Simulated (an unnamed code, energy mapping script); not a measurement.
# FeP: exchange couplings from total energies, part 2 of 2

Aim: the exchange couplings of FeP from the energies of a few collinear orders, and the ordering temperature that they give.

LDA; plane waves, collinear spin, no spin–orbit coupling.

So far. Step 5 (Compensated ++−− start in cell A (8 atoms)): The run ends antiferromagnetic, 7.18 meV a magnetic atom below the parallel order of its cell (energies taken at zero occupation width, not the printed F). Step 6 (Run 5 (uncompensated +++−; cell A, 8 atoms)): The run ends ferrimagnetic, 6.19 meV a magnetic atom below the parallel order of its cell (energies taken at zero occupation width, not the printed F).

In doubt: warnings of the run leave room for a lower electronic state (step 7), so energies may not be the lowest and differences between runs may mislead.

## Step 7: Order 6: parallel, cell B of 16 atoms

The parallel order again, as the reference for this cell.

The input, input.yaml:

```yaml
crystal:
  lattice:
    - [-5.187, -3.093, 0.0]
    - [5.187, -3.093, 0.0]
    - [0.0, 3.093, 5.793]
  atoms:
    - { symbol: Fe, position: [0.7275, 0.7225, 0.2], spin: 2.8 }
    - { symbol: Fe, position: [0.2275, 0.2225, 0.2], spin: 2.8 }
    - { symbol: Fe, position: [0.7725, 0.7775, 0.8], spin: 2.8 }
    - { symbol: Fe, position: [0.2725, 0.2775, 0.8], spin: 2.8 }
    - { symbol: Fe, position: [0.4725, 0.9775, 0.7], spin: 2.8 }
    - { symbol: Fe, position: [0.9725, 0.4775, 0.7], spin: 2.8 }
    - { symbol: Fe, position: [0.0275, 0.5225, 0.3], spin: 2.8 }
    - { symbol: Fe, position: [0.5275, 0.0225, 0.3], spin: 2.8 }
    - { symbol: P, position: [0.005, 0.815, 0.57] }
    - { symbol: P, position: [0.505, 0.315, 0.57] }
    - { symbol: P, position: [0.495, 0.685, 0.43] }
    - { symbol: P, position: [0.995, 0.185, 0.43] }
    - { symbol: P, position: [0.065, 0.755, 0.07] }
    - { symbol: P, position: [0.565, 0.255, 0.07] }
    - { symbol: P, position: [0.435, 0.745, 0.93] }
    - { symbol: P, position: [0.935, 0.245, 0.93] }
magnetization:
  spin_polarized: true
kpoints:
  mp_grid: { grid: [6, 6, 6] }
hamiltonian:
  xc: lda
scf:
  occupations: { method: fermi_dirac, width: 0.1 }
output:
  eigenvalues: true
```

On the command line:

```console
$ dft run input.yaml --threads 4 --pin off --max-ram 14336MiB --backend cpu --events-out ev --progress --plain --runs-dir out
```

Numbers of over 12 decimals in the logs are rounded to 6 here.

Output:

```text
[...]
Crystal: 16 atoms, lattice volume = 185.879 Å³
Basis set: ecut = 420 eV, 3633 PW (Γ)
Bands: 115, of which v1, the nominal top of the filled ones, is band 84 counted from 1 (83 counted from 0)
Symmetry: 16 space group operations
[...]
k-points: 46 of 216
[...]
Starting moments: Σ|m| = 22.4 μB on 8 of 16 sites
[...]
k-point 0 ↑: bands = [... 80 lower, 15.2033, 15.5549, 15.5695, 15.5695, 15.5695, 15.5695, 15.6209, 16.2154, ... 27 higher]
  k-point 1 ↑: bands = [... 80 lower, 15.4317, 15.5042, 15.5691, 15.5691, 15.5691, 15.5691, 15.8755, 16.2800, ... 27 higher]
  k-point 2 ↑: bands = [... 80 lower, 15.2766, 15.4046, 15.5718, 15.5718, 15.5718, 15.5718, 16.4620, 16.6014, ... 27 higher]
  k-point 45 ↓: bands = [... 80 lower, 15.6897, 15.6897, 15.9513, 15.9513, 16.1458, 16.1458, 16.9525, 16.9525, ... 27 higher]
[key lines of the parts left out:]
SCF converged after 12 iterations
Magnetization: 2.4518 μB (85.2259 up, 82.7741 down)
Free energy (F): -41179.964775 eV
Fermi energy:    15.913913 eV
```

Elapsed: 64 s, on 4 threads of Arm Neoverse V2, shared host; peak memory 1.7 GiB; 4.2 min of CPU time.

The run ends ferromagnetic. For each magnetic atom its energy differs from the parallel run of the first cell by -0.10 meV, an error that one common reference would have brought in.

## Step 8: Order 7: compensated +++−−−+−, cell B of 16 atoms

This order reverses 1 of the 2 neighbours at 2.66 Å, 1 of the 2 neighbours at 2.79 Å and 3 of the 4 neighbours at 4.15 Å, counted for an average magnetic atom.

input.yaml, as its differences from that of step 7:

```diff
@@ -9,7 +9,7 @@
     - { symbol: Fe, position: [0.7725, 0.7775, 0.8], spin: 2.8 }
-    - { symbol: Fe, position: [0.2725, 0.2775, 0.8], spin: 2.8 }
-    - { symbol: Fe, position: [0.4725, 0.9775, 0.7], spin: 2.8 }
-    - { symbol: Fe, position: [0.9725, 0.4775, 0.7], spin: 2.8 }
+    - { symbol: Fe, position: [0.2725, 0.2775, 0.8], spin: -2.8 }
+    - { symbol: Fe, position: [0.4725, 0.9775, 0.7], spin: -2.8 }
+    - { symbol: Fe, position: [0.9725, 0.4775, 0.7], spin: -2.8 }
     - { symbol: Fe, position: [0.0275, 0.5225, 0.3], spin: 2.8 }
-    - { symbol: Fe, position: [0.5275, 0.0225, 0.3], spin: 2.8 }
+    - { symbol: Fe, position: [0.5275, 0.0225, 0.3], spin: -2.8 }
     - { symbol: P, position: [0.005, 0.815, 0.57] }
```

Output:

```text
[...]
Crystal: 16 atoms, lattice volume = 185.879 Å³
Basis set: ecut = 420 eV, 3633 PW (Γ)
Bands: 115, of which v1, the nominal top of the filled ones, is band 84 counted from 1 (83 counted from 0)
Symmetry: 1 space group operations
[...]
k-points: 112 of 216 (time reversal used)
[...]
Starting moments: Σ|m| = 22.4 μB on 8 of 16 sites
[...]
k-point 0 ↑: bands = [... 80 lower, 15.4739, 15.5039, 15.5039, 15.6899, 15.7823, 16.1240, 16.1240, 16.3612, ... 27 higher]
  k-point 1 ↑: bands = [... 80 lower, 15.5106, 15.5106, 15.5856, 15.6724, 15.9760, 16.1233, 16.1233, 16.4271, ... 27 higher]
  k-point 2 ↑: bands = [... 80 lower, 15.4409, 15.5304, 15.5304, 15.5638, 16.1228, 16.1228, 16.6081, 16.6769, ... 27 higher]
  k-point 111 ↓: bands = [... 80 lower, 15.4489, 15.4489, 15.5119, 15.6469, 16.1234, 16.1234, 16.8195, 16.8195, ... 27 higher]
[key lines of the parts left out:]
SCF converged after 17 iterations
Magnetization: 0.0000 μB (84.0000 up, 84.0000 down)
Free energy (F): -41179.996636 eV
Fermi energy:    15.925994 eV
```

Run time: 5.1 min. Hardware: 4 threads; peak memory 3.2 GiB; 20 min of CPU time.

The run ends antiferromagnetic, not as typed: a moment turned or collapsed in the SCF or in the program's search for a lower state.

## Step 9: Mapping onto a Heisenberg model

Each energy difference is a sum of couplings weighted by the pairs that the order reverses. A few near shells are fitted to the differences by least squares. Energies are those extrapolated to zero occupation width, not the free energies F.

The orders that converged (zero: parallel moments in the same cell):

```
                                                          order  atoms  energy (meV a magnetic atom)  moments (μB)  moments kept as typed  opposed neighbours at 2.66, 2.79, 4.15 Å
                                             parallel in cell A      8                          0.00          0.32                    yes                                   0, 0, 0
                                     compensated +−+− in cell A      8                         -9.72          0.51                    yes                                   2, 2, 0
                                     compensated +−−+ in cell A      8                         -8.52          0.45                    yes                                   0, 2, 4
                                     compensated ++−− in cell A      8                         -7.18          0.46                    yes                                   2, 0, 4
                                   uncompensated +++− in cell A      8                         -6.19  0.38 to 0.53                    yes                                   1, 1, 2
                                             parallel in cell B     16                          0.00          0.32                    yes                                   0, 0, 0
compensated +++−−−+− in cell B (typed; ended antiferromagnetic)     16                         -7.08          0.46                     no                                   1, 1, 3
```

Fitted to E = −Σ J e·e over ordered pairs of unit vectors (J > 0 favours parallel moments):

```
 pair  distance (Å)  neighbours  J (meV)
Fe–Fe          2.66           2    -1.04
Fe–Fe          2.79           2    -1.38
Fe–Fe          4.15           4   -0.371
```

These orders cannot tell some unfitted shells from fitted ones: the value at 2.66 Å holds J(2.66) + 2 J(4.08), the value at 2.79 Å holds J(2.79) + J(3.80) and the value at 4.15 Å holds J(4.15) + J(4.22); other unfitted shells add to the values wholly or in part. No temperature is drawn.

Limits of this fit: the pairs at 3.09 Å are left out of the fit, though near enough to matter; moments change by up to 62 % between orders; some orders lost their moments or signs, so no temperature is drawn from a model of fixed moments; 1 of the orders did not finish or lost their signs.

## Step 10: Comparison

The first set of orders, under PBE, took 53 min of CPU time summed over its finished orders (seed run apart), these 35 min.

```
        quantity  this set  first set
J at 2.66 Å, meV     -1.04      -1.80
J at 2.79 Å, meV     -1.38      -3.04
J at 4.15 Å, meV    -0.371     -0.509
```

The coupling that led in the first set goes from -3.04 to -1.38 meV.

## Step 11: Outcome

```
lowest order tried                                              : compensated +−+− in cell A
largest fitted value (a combination of shells), Fe–Fe at 2.79 Å : -1.38 meV
```

What this shows: Of the orders tried, FeP prefers the order “compensated +−+− in cell A” under LDA, with 2 of 2 neighbours at 2.66 Å, 2 of 2 neighbours at 2.79 Å and 0 of 4 neighbours at 4.15 Å opposed. The coupling at 2.79 Å is 0.45 times that of the first set, at 0.67 times the CPU time. The largest fitted value is -1.4 meV, at 2.79 Å. It is a combination of shells that these orders cannot split, so neither its size nor its sign can be laid on that pair alone. The orders also reverse pairs at 3.80, 4.08 and 4.22 Å, which are not fitted, so the fitted values hold their part too. The 4 differences hold only 3 independent equations for a pair model, so the fit of 3 couplings has none to spare and its small miss tests the pair form alone. In the fitted orders moments change by up to 62 % against the parallel run of the same cell, so a model of fixed spins is doubtful here. Orders that lost their signs are left out of the fit. The pairs at 3.09 Å are nearer than the strongest fitted shell or at most 15 % farther, and these orders do not fix their coupling, so no ordering temperature is given. Every order is gapless on its mesh at this level. In a metal exchange reaches farther, and a short model of fixed moments is less apt. With a near shell that the orders cannot separate, no temperature is given. Some orders lost their moments or signs, so a model of fixed moments fits this crystal badly and no temperature is given.

[Logs and program files are shortened in this print: banners, set-up blocks, solver, clock and traceback lines can be left out without a mark of their own.]

[Logs are printed without paths, hosts, clocks, repeated set-up lines and the standing remarks that a program may print on its own settings, such as how far it seeks lower states.]

[Hosts, paths, dates, database ids (printed as entryN), source tags and the programs' standing remarks are cut or masked in the printed files.]

[Where a cell is said to come from a database of computed structures, the database is the Materials Project.]
